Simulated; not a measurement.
# Bands by layer and vacuum level of trilayer T-GeI2, part 3 of 3

Aim: the bands that angle-resolved photoemission would see on trilayer T-GeI2, and the vacuum level. Spin–orbit coupling is left out of the bands unless a step names it.

DFT, LDA, plane-wave PAW, default files, scalar-relativistic.

So far, gap on the path (eV): step 2 (bands by layer) 1.59.

## 3. Constant-energy maps

Analysers record intensity over the zone at fixed energy, so the same weights are taken on a square grid of wave vectors.

Contents of input.yaml:

```yaml
crystal:
  lattice:
    - [4.2631292826, -3.0e-10, 0.0]
    - [-2.131564641, 3.6919782585, 0.0]
    - [0.0, 0.0, 33.0578673801]
  atoms:
    - { symbol: I, position: [0.3333333333, 0.6666666667, 0.739971027] }
    - { symbol: Ge, position: [0.0, 0.0, 0.6902621729] }
    - { symbol: I, position: [0.6666666667, 0.3333333333, 0.6404811104] }
    - { symbol: I, position: [0.0, 0.0, 0.5500253201] }
    - { symbol: Ge, position: [0.6666666667, 0.3333333333, 0.5004377034] }
    - { symbol: I, position: [0.3333333333, 0.6666666667, 0.4508474223] }
    - { symbol: I, position: [0.6666666667, 0.3333333333, 0.3609976341] }
    - { symbol: Ge, position: [0.3333333333, 0.6666666667, 0.3112048365] }
    - { symbol: I, position: [0.0, 0.0, 0.2614889532] }
kpoints:
  mp_grid: { grid: [6, 6, 1] }
scf:
  occupations: { method: fermi_dirac, width: 0.02 }
  n_extra_bands: 17
hamiltonian:
  xc: lda
  pseudopotentials: { kind: paw }
output:
  forces: true
  write_potential: true
  volumetric_format: []
  eigenstates:
    kpoints:
      - [0.2841845, -0.2620067, 0.0]
      - [0.3557661, -0.2977974, 0.0]
      - [0.4273476, -0.3335882, 0.0]
      - [0.4989292, -0.369379, 0.0]
      - [-0.4294893, -0.4051698, 0.0]
      - [-0.3579077, -0.4409605, 0.0]
      # [... 114 more points ...]
      - [-0.0715815, 0.0357908, 0.0]
      - [0.0, 0.0, 0.0]
    e_range: [-3.0, 1.5]
    unfold:
      supercell_matrix: [[1, 0, 0], [0, 1, 0], [0, 0, 1]]
      layers:
        axis: 3
        edges: [0.140489, 0.335982, 0.42613, 0.57533, 0.665371, 0.86097]
```

On the command line:

```bash
dft run input.yaml --threads 8 --pin off --max-ram 20480MiB --backend cpu --events-out ev --progress --plain --runs-dir out
```

Numbers of over 12 decimals in the logs are rounded to 6 here.

What it wrote:

```text
[...]
Crystal: 9 atoms, lattice volume = 520.310 Å³
Basis set: ecut = 420 eV, 10125 PW (Γ)
Bands: 89, of which v1, the nominal top of the filled ones, is band 72 counted from 1 (71 counted from 0)
Symmetry: 6 space group operations
[...]
k-points: 7 of 36 (time reversal used)
[...]
SCF iter   1: F=—  HF=-56784.935872 eV  |F-HF|=—  |Δ(HF+E_count)|=         —  Δρ=3.03e-3  dr2=3.72e-2  ethr=1.77e-3  ⟨swp⟩=9.4  Hψ=2813  notcnv=0  defer=7
[...]
SCF iter   9: F=-56784.919778 eV  HF=-56784.919778 eV  |F-HF|=1.70e-8  |Δ(HF+E_count)|=   1.13e-7  Δρ=1.82e-6  dr2=2.82e-8  ethr=6.94e-11  ⟨swp⟩=19.4  Hψ=5155  notcnv=0
SCF 1 converged in 9 iterations: F = -56784.919778 eV  dr2 = 2.82e-8
[...]
NSCF: frozen V_eff on 122 k-points
[...]
SCF converged after 9 iterations
Free energy (F): -56784.919778 eV
[...]
Internal energy: -56784.919778 eV  (E = F + TS)
E sigma→0 (E₀):  -56784.919778 eV
Fermi energy:    1.945846 eV
[...]
--- Forces (eV/Å), atoms counted from 1 ---
  atom   1  I      0.00000000     0.00000000     0.09846558
  atom   2  Ge     0.00000000    -0.00000000     0.03741078
  atom   3  I      0.00000000    -0.00000000     0.00797038
  atom   4  I     -0.00000000     0.00000000     0.01557148
  atom   5  Ge     0.00000000    -0.00000000     0.00205015
  atom   6  I      0.00000000    -0.00000000    -0.00128010
  atom   7  I      0.00000000     0.00000000    -0.02385330
  atom   8  Ge    -0.00000000     0.00000000    -0.03918290
  atom   9  I     -0.00000000    -0.00000000    -0.09715702
  max |Σ_I F_I| component: 4.95e-6 eV/Å
--- Band table (eV; the first three rows and the last of 7) ---
  k-point 0: bands = [... 68 lower, 0.0069, 0.0069, 0.7521, 1.0675, 2.7557, 2.8129, 2.9214, 3.5862, ... 13 higher]
  k-point 1: bands = [... 68 lower, 0.3242, 0.8381, 0.8794, 0.9944, 3.1716, 3.3774, 3.5544, 3.9052, ... 13 higher]
  k-point 2: bands = [... 68 lower, 0.1205, 0.2644, 0.4273, 0.6440, 3.6118, 3.7540, 3.8663, 4.3099, ... 13 higher]
  k-point 6: bands = [... 68 lower, -0.2719, 0.9338, 0.9381, 1.0448, 4.3389, 4.3444, 4.6517, 4.7652, ... 13 higher]
```

Wall time 2.1 min (8 threads of Arm Neoverse V1, shared host); peak memory 3.8 GiB.

Numbers from this step:

```
ionisation potential, upper face : 5.930 eV
ionisation potential, lower face : 5.930 eV
```

A(k, E = -0.30 eV), top over kx and ky. Zero: valence-band maximum; centre [0, 0, 0]; axes [1, 0, 0], [0, 1, 0].

Ten even steps from '_' (0.09 eV⁻¹) to '@' (1.33 eV⁻¹):
```
++------::##======..__..======##::------++
@@%%######%%**##::______::##**%%######%%@@
**++==--++++**%%--______--%%**++++--==++**
@@##**####%%****::______::****%%####**##@@
++::::==::**======..__..======**::==::::++
==______..--##==%%==::==%%==##--..______==
==..______..==##**@@**@@**##==..______..==
##--..______==@@##%%@@%%##@@==______..--##
==##::--::--++@@##########@@++--::--::##==
**%%########@@@@%%==++==%%@@@@########%%**
##++++--==++****%%++==++%%****++==--++++##
**%%########@@@@%%==++==%%@@@@########%%**
==##::--::--++@@##########@@++--::--::##==
##--..______==@@##%%@@%%##@@==______..--##
==..______..==##**@@**@@**##==..______..==
==______..--##==%%==::==%%==##--..______==
++::::==::**======..__..======**::==::::++
@@##**####%%****::______::****%%####**##@@
**++==--++++**%%--______--%%**++++--==++**
@@%%######%%**##::______::##**%%######%%@@
++------::##======..__..======##::------++
```
Columns: kx (Å⁻¹) from -1.05 to 1.05; rows upwards: ky (Å⁻¹) from -1.05 to 1.05.

A(k, E = -0.80 eV), top over kx and ky. Zero: valence-band maximum; centre [0, 0, 0]; axes [1, 0, 0], [0, 1, 0].

Ten even steps from '0' (0.13 eV⁻¹) to '9' (1.46 eV⁻¹):
```
776520013888310025677
344100004959400001443
234100004757400001432
344100004959400001443
777531013797310135777
796694344787443496697
685558632363236855586
249679732353237976942
002577754464457775200
000144346575643441000
000133225737522331000
000144346575643441000
002577754464457775200
249679732353237976942
685558632363236855586
796694344787443496697
777531013797310135777
344100004959400001443
234100004757400001432
344100004959400001443
776520013888310025677
```
Columns: kx (Å⁻¹) from -1.05 to 1.05; rows upwards: ky (Å⁻¹) from -1.05 to 1.05.

Levels are drawn here with a half width of 0.1 eV, so heights of A(k,E) don't compare between steps with other widths.

In the map at -0.30 eV the intensity peaks 0.38 Å⁻¹ from the map's centre (the map runs past the first zone), and 80 % of the points pass 30 % of that peak; the grid step of 0.11 Å⁻¹ is coarse against sharp contours.

## 4. Summary of results

```json
{
 "ionisation potential": "5.87 eV",
 "electron affinity (Kohn–Sham)": "4.27 eV"
}
```

In words: The valence top of trilayer T-GeI2 lies 5.87 eV below the vacuum and the lowest empty level 4.27 eV. The gap on the path is indirect, from a point between K and Γ to Γ. At 21.2 eV the valence spectrum has its highest listed peaks within 10.6 eV at 0.3 eV (I 5p), 1.3 eV (I 5p), 2.7 eV (I 5p) and 3.2 eV (I 5p). At 1486.7 eV the valence spectrum has its highest listed peaks within 13 eV at 0.3 eV (I 5p), 1.3 eV (I 5p), 2.7 eV (I 5p), 7.7 eV (Ge 4s) and 12.1 eV (I 5s), and the deeper Ge 3d line at 24.3 eV is higher still (without the spin–orbit splitting that a measurement shows). The shell named is the one with most of the intensity, cross sections included, not always the one with most states there. In the main run, from 1486.7 eV towards hard X-rays the I 5s share grows by 20 points, as its cross section falls more slowly with photon energy than those of the shells it gains on. The structure comes from a computed Materials Project entry, not from a measurement. The in-plane lattice is the parent's, not this functional's own, and band edges are sensitive to such strain. Where the k-mesh misses a band edge that the path finds, ionisation potential and affinity are moved to the path's edges (step: bands). Semilocal functionals put filled localised shells such as Ge 3d too near the top of the filled states. Spin–orbit coupling is left out, which matters for the heavy atoms here. The affinity uses the Kohn–Sham gap, which is too small, so the true affinity is lower and the true ionisation potential usually higher.

[Logs are printed without paths, hosts, clocks, repeated set-up lines and the standing remarks that a program may print on its own settings, such as how far it seeks lower states.]

[Hosts, paths, dates, database ids (printed as entryN), source tags and the programs' standing remarks are cut or masked in the printed files.]

[Maps of the electrostatic potential energy from the program leave out the sawtooth potential of an applied field or a dipole correction, so their vacuum need not be flat; work functions include it.]
